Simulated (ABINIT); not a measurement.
# Li3OBr (Pm-3m): G0W0 in ABINIT against the k mesh

Aim: move the k mesh of a G0W0 run on Li3OBr (Pm-3m) over a wide range.

Method: LDA and many-body steps on it, plane waves, in ABINIT 10.8.3.

Most raw output is cut from this account.

## 1. The structure

Symmetry: Pm-3m, No. 221, cubic system. The conventional cell has a = 3.949 Å, b = 3.949 Å, c = 3.949 Å, α = 90.00°, β = 90.00°, γ = 90.00°. Li has 2 O at 1.97 Å and 8 Li at 2.79 Å and 4 Br at 2.79 Å nearest. Br has 12 Li at 2.79 Å nearest. Nearest to O lie 6 Li at 1.97 Å. Farther neighbours and most contacts between anions are not listed.

The cell and positions are those that the Materials Project relaxed with its own functionals (PBE, PBE+U or r2SCAN), kept fixed.

## 2. Empty states on the mesh, 2×2×2 mesh, 119 bands

This step: ABINIT 10.8.3; DFT, LDA, plane waves, norm-conserving pseudopotentials.

The sums over transitions need many empty states on a uniform mesh; this step solves for them.

run.abi reads:

```
acell 3*1.0 Angstrom
rprim 
  3.948643000000 0.000000000000 0.000000000000
  0.000000000000 3.948643000000 0.000000000000
  0.000000000000 0.000000000000 3.948643000000
ntypat 3
znucl 3 35 8
natom 5
typat 1 1 1 2 3
xred 
  0.500000000000 0.000000000000 0.000000000000
  0.000000000000 0.000000000000 0.500000000000
  0.000000000000 0.500000000000 0.000000000000
  0.500000000000 0.500000000000 0.500000000000
  0.000000000000 0.000000000000 0.000000000000
pp_dirpath "pseudos"
pseudos "Li.upf, Br.upf, O.upf"
ecut 36
ngkpt 2 2 2
nshiftk 1
shiftk 0 0 0
kptopt 1
chksymbreak 0
irdden 1
istwfk *1
nband 119
prtvol 0
optdriver 6
gwr_task "HDIAGO"
paral_kgb 0
occopt 1
indata_prefix "in"
outdata_prefix "out"
tmpdata_prefix "tmp"
```

The run is started by

```sh
$ OMP_NUM_THREADS=1 mpirun -n 4 abinit run.abi > log
```

Wall time 1.8 min (4 MPI ranks of Arm Neoverse N1, shared host); peak memory 4.2 GiB.

This step gave:

| Item | Value |
| --- | --- |
| gap | 4.253 eV |
| k of the valence top | 0.5, 0.5, 0 |
| k of the conduction bottom | 0.5, 0.5, 0 |
| least direct gap | 4.253 eV |
| k points computed | 4 |
| lowest point of the top converged band, above the valence top | 72.5168 eV |

On this mesh the gap is 4.253 eV.

The density comes from a self-consistent run that is not shown.

## 3. Empty states on the mesh, 1×1×1 mesh, 40 bands

run.abi, as its differences from that of step 2:

```diff
@@ -18,3 +18,3 @@
 ecut 36
-ngkpt 2 2 2
+ngkpt 1 1 1
 nshiftk 1
@@ -23,10 +23,10 @@
 chksymbreak 0
+iscf -2
 irdden 1
 istwfk *1
-nband 119
+nband 40
+nbdbuf 4
+tolwfr 1e-09
+nstep 60
 prtvol 0
-optdriver 6
-gwr_task "HDIAGO"
-paral_kgb 0
-occopt 1
 indata_prefix "in"
```

The job ended after 9.1 s (4 MPI ranks; peak memory 0.25 GiB).

Numbers from this step:

```
gap                                                           : 4.876 eV
k of the valence top                                          : 0, 0, 0
k of the conduction bottom                                    : 0, 0, 0
least direct gap                                              : 4.876 eV
k points computed                                             : 1
lowest point of the top converged band, above the valence top : 30.73 eV
```

On this mesh the gap is 4.876 eV.

## 4. Empty states on the mesh, 4×4×4 mesh, 40 bands

run.abi, as its differences from that of step 3:

```diff
@@ -18,3 +18,3 @@
 ecut 36
-ngkpt 1 1 1
+ngkpt 4 4 4
 nshiftk 1
```

Elapsed: 22 s, on 4 MPI ranks; peak memory 0.29 GiB.

Numbers from this step:

```
gap                                                           : 4.253 eV
k of the valence top                                          : 0.5, 0.5, 0
k of the conduction bottom                                    : 0.5, 0.5, 0
least direct gap                                              : 4.253 eV
k points computed                                             : 10
lowest point of the top converged band, above the valence top : 26.25 eV
```

On this mesh the gap is 4.253 eV.

## 5. Screening, 1×1×1 mesh, 36 bands, screening to 106.1 eV

The RPA dielectric matrix is built and inverted for each q.

This step: RPA screening on LDA, plane waves, norm-conserving pseudopotentials.

run.abi, as its differences from that of step 4:

```diff
@@ -18,3 +18,3 @@
 ecut 36
-ngkpt 4 4 4
+ngkpt 1 1 1
 nshiftk 1
@@ -23,10 +23,11 @@
 chksymbreak 0
-iscf -2
-irdden 1
 istwfk *1
-nband 40
-nbdbuf 4
-tolwfr 1e-09
-nstep 60
-prtvol 0
+occopt 1
+irdwfk 1
+optdriver 3
+nband 36
+ecuteps 3.9
+inclvkb 2
+awtr 1
+symchi 1
 indata_prefix "in"
```

Run time: 3.9 s. Hardware: 4 MPI ranks; peak memory 0.22 GiB.

This step gave:

| Quantity | Value |
| --- | --- |
| ε∞ with local fields, on this mesh, along the program's q direction | 6.101 |
| the same without local fields | 6.971 |
| plasma frequency | 22.20 eV |
| plane waves in the screening matrix | 171 |

Local fields lower ε∞ by 12 %. On a Γ-centred mesh this coarse the value itself is usually too large, while a short band sum pulls it down.

## 6. 1×1×1

This step: G0W0 on LDA, plane waves, norm-conserving pseudopotentials.

run.abi, as its differences from that of step 5:

```diff
@@ -26,8 +26,15 @@
 irdwfk 1
-optdriver 3
+optdriver 4
 nband 36
+gwcalctyp 0
+ecutsigx 36
+symsigma 1
+nkptgw 1
+kptgw 
+  0.0000000000 0.0000000000 0.0000000000
+bdgw 
+  9 14
 ecuteps 3.9
-inclvkb 2
-awtr 1
-symchi 1
+irdscr 1
+ppmodel 1
 indata_prefix "in"
```

Elapsed: 4.1 s, on 4 MPI ranks; peak memory 0.21 GiB.

Numbers from this step:

* G0W0 gap on the points computed: 6.181 eV
* starting gap on the mesh: 4.876 eV
* k of the valence top: 0, 0, 0
* k of the conduction bottom: 0, 0, 0
* Z at the valence top: 0.741
* Z at the conduction bottom: 0.776
* least direct G0W0 gap on the computed points: 6.181 eV

## 7. Screening, 2×2×2 mesh, 36 bands, screening to 106.1 eV

This step: RPA screening on LDA, plane waves, norm-conserving pseudopotentials.

run.abi, as its differences from that of step 6:

```diff
@@ -18,3 +18,3 @@
 ecut 36
-ngkpt 1 1 1
+ngkpt 2 2 2
 nshiftk 1
@@ -26,15 +26,8 @@
 irdwfk 1
-optdriver 4
+optdriver 3
 nband 36
-gwcalctyp 0
-ecutsigx 36
-symsigma 1
-nkptgw 1
-kptgw 
-  0.0000000000 0.0000000000 0.0000000000
-bdgw 
-  9 14
 ecuteps 3.9
-irdscr 1
-ppmodel 1
+inclvkb 2
+awtr 1
+symchi 1
 indata_prefix "in"
```

Wall time 6 s (4 MPI ranks); peak memory 0.24 GiB; 24 s of CPU time.

Numbers from this step:

```
ε∞ with local fields, on this mesh, along the program's q direction : 4.470
the same without local fields                                       : 5.010
plasma frequency                                                    : 22.20 eV
plane waves in the screening matrix                                 : 171
```

## 8. 2×2×2

The self-energy is evaluated for the states that the input lists, and the levels follow from it, in one-shot runs by the linearised quasiparticle equation.

This step: G0W0 on LDA, plane waves, norm-conserving pseudopotentials.

run.abi, as its differences from that of step 7:

```diff
@@ -26,8 +26,17 @@
 irdwfk 1
-optdriver 3
+optdriver 4
 nband 36
+gwcalctyp 0
+ecutsigx 36
+symsigma 1
+nkptgw 2
+kptgw 
+  0.5000000000 0.5000000000 0.0000000000
+  0.0000000000 0.0000000000 0.0000000000
+bdgw 
+  10 13
+  9 14
 ecuteps 3.9
-inclvkb 2
-awtr 1
-symchi 1
+irdscr 1
+ppmodel 1
 indata_prefix "in"
```

Run time: 5.6 s. Hardware: 4 MPI ranks; peak memory 0.23 GiB.

This step gave:

* G0W0 gap on the points computed: 6.055 eV
* starting gap on the mesh: 4.253 eV
* k of the valence top: 0.5, 0.5, 0
* k of the conduction bottom: 0.5, 0.5, 0
* Z at the valence top: 0.771
* Z at the conduction bottom: 0.84
* least direct G0W0 gap on the computed points: 6.055 eV

The gap on the mesh goes from 4.25 eV to 6.05 eV, a correction of +1.80 eV.

## 9. Screening, 4×4×4 mesh, 36 bands, screening to 106.1 eV

This step: RPA screening on LDA, plane waves, norm-conserving pseudopotentials.

run.abi, as its differences from that of step 8:

```diff
@@ -18,3 +18,3 @@
 ecut 36
-ngkpt 2 2 2
+ngkpt 4 4 4
 nshiftk 1
@@ -26,17 +26,8 @@
 irdwfk 1
-optdriver 4
+optdriver 3
 nband 36
-gwcalctyp 0
-ecutsigx 36
-symsigma 1
-nkptgw 2
-kptgw 
-  0.5000000000 0.5000000000 0.0000000000
-  0.0000000000 0.0000000000 0.0000000000
-bdgw 
-  10 13
-  9 14
 ecuteps 3.9
-irdscr 1
-ppmodel 1
+inclvkb 2
+awtr 1
+symchi 1
 indata_prefix "in"
```

The job ended after 29 s (4 MPI ranks; peak memory 0.69 GiB).

This step gave:

```yaml
eps_infinity_with_local_fields_on_this_mesh_along_the_program_s_q_direction: 3.521
the_same_without_local_fields: 3.979
plasma_frequency: 22.20 eV
plane_waves_in_the_screening_matrix: 171
```

## 10. 4×4×4

This step: G0W0 on LDA, plane waves, norm-conserving pseudopotentials.

run.abi, as its differences from that of step 9:

```diff
@@ -26,8 +26,17 @@
 irdwfk 1
-optdriver 3
+optdriver 4
 nband 36
+gwcalctyp 0
+ecutsigx 36
+symsigma 1
+nkptgw 2
+kptgw 
+  0.5000000000 0.5000000000 0.0000000000
+  0.0000000000 0.0000000000 0.0000000000
+bdgw 
+  10 13
+  9 14
 ecuteps 3.9
-inclvkb 2
-awtr 1
-symchi 1
+irdscr 1
+ppmodel 1
 indata_prefix "in"
```

It took 9.9 s on 4 MPI ranks; peak memory 0.84 GiB; 39 s of CPU time.

Numbers from this step:

```
G0W0 gap on the points computed              : 6.332 eV
starting gap on the mesh                     : 4.253 eV
k of the valence top                         : 0.5, 0.5, 0
k of the conduction bottom                   : 0.5, 0.5, 0
least direct G0W0 gap on the computed points : 6.332 eV
```

Against the run before, the gap moves by +0.277 eV.

## 11. Side by side

Times are wall times on 4 MPI ranks of Arm Neoverse N1, shared host, good to a factor of about two. A run's time includes the screening step that it read.

```csv
run,mesh,bands,screening cutoff (eV),DFT gap (eV),gap on the mesh (eV),direct (eV),ε∞ used,time
1×1×1,1×1×1,36,106.1,4.876,6.181,6.181,6.10,8 s
2×2×2,2×2×2,36,106.1,4.253,6.055,6.055,4.47,12 s
4×4×4,4×4×4,36,106.1,4.253,6.332,6.332,3.52,39 s
```

## 12. What came out

```json
{
  "1×1×1": "6.181 eV",
  "2×2×2": "6.055 eV",
  "4×4×4": "6.332 eV",
  "known limits": "not at the basis limit; no spin-orbit coupling; coarse k mesh"
}
```

What this shows: The setting moved: k mesh. From 1×1×1 to 4×4×4 the gap moves by +0.15 eV, for 4.9 times the time, not steadily: it passes through 6.05 eV. The last step still moves it by +0.277 eV. Bands and screening cutoff are coupled, so a series along one setting does not show full convergence. Bands and cutoff are finite, so the gap is not at the basis limit. The miss can reach some tenths of an eV and take either sign; the mesh is an error of its own. The 1×1×1 mesh is coarse for this cell, which bears on the long-range parts of exchange and screening. The many-body steps are scalar-relativistic: spin-orbit coupling is not in them.

[Paths, hosts, dates, memory and timing lines, banners, echoed tables and standing remarks are left out of the program output.]

[Logs are printed without paths, hosts, clocks, repeated set-up lines and the standing remarks that a program may print on its own settings, such as how far it seeks lower states.]

[Runs of the session that timed out or met a known fault of the program may be left out.]

[Hosts, paths, dates, database ids (printed as entryN), source tags and the programs' standing remarks are cut or masked in the printed files.]

[G0W0 gaps are taken among the corrected bands and points alone; a level outside them can change the order at an edge.]

[Where the unnamed code stands beside ABINIT at settings called matched, ABINIT's density can come from a denser mesh and the files from another edition; pairs whose starting gaps differed by over 0.03 eV were left out, so agreement reads better than it is.]
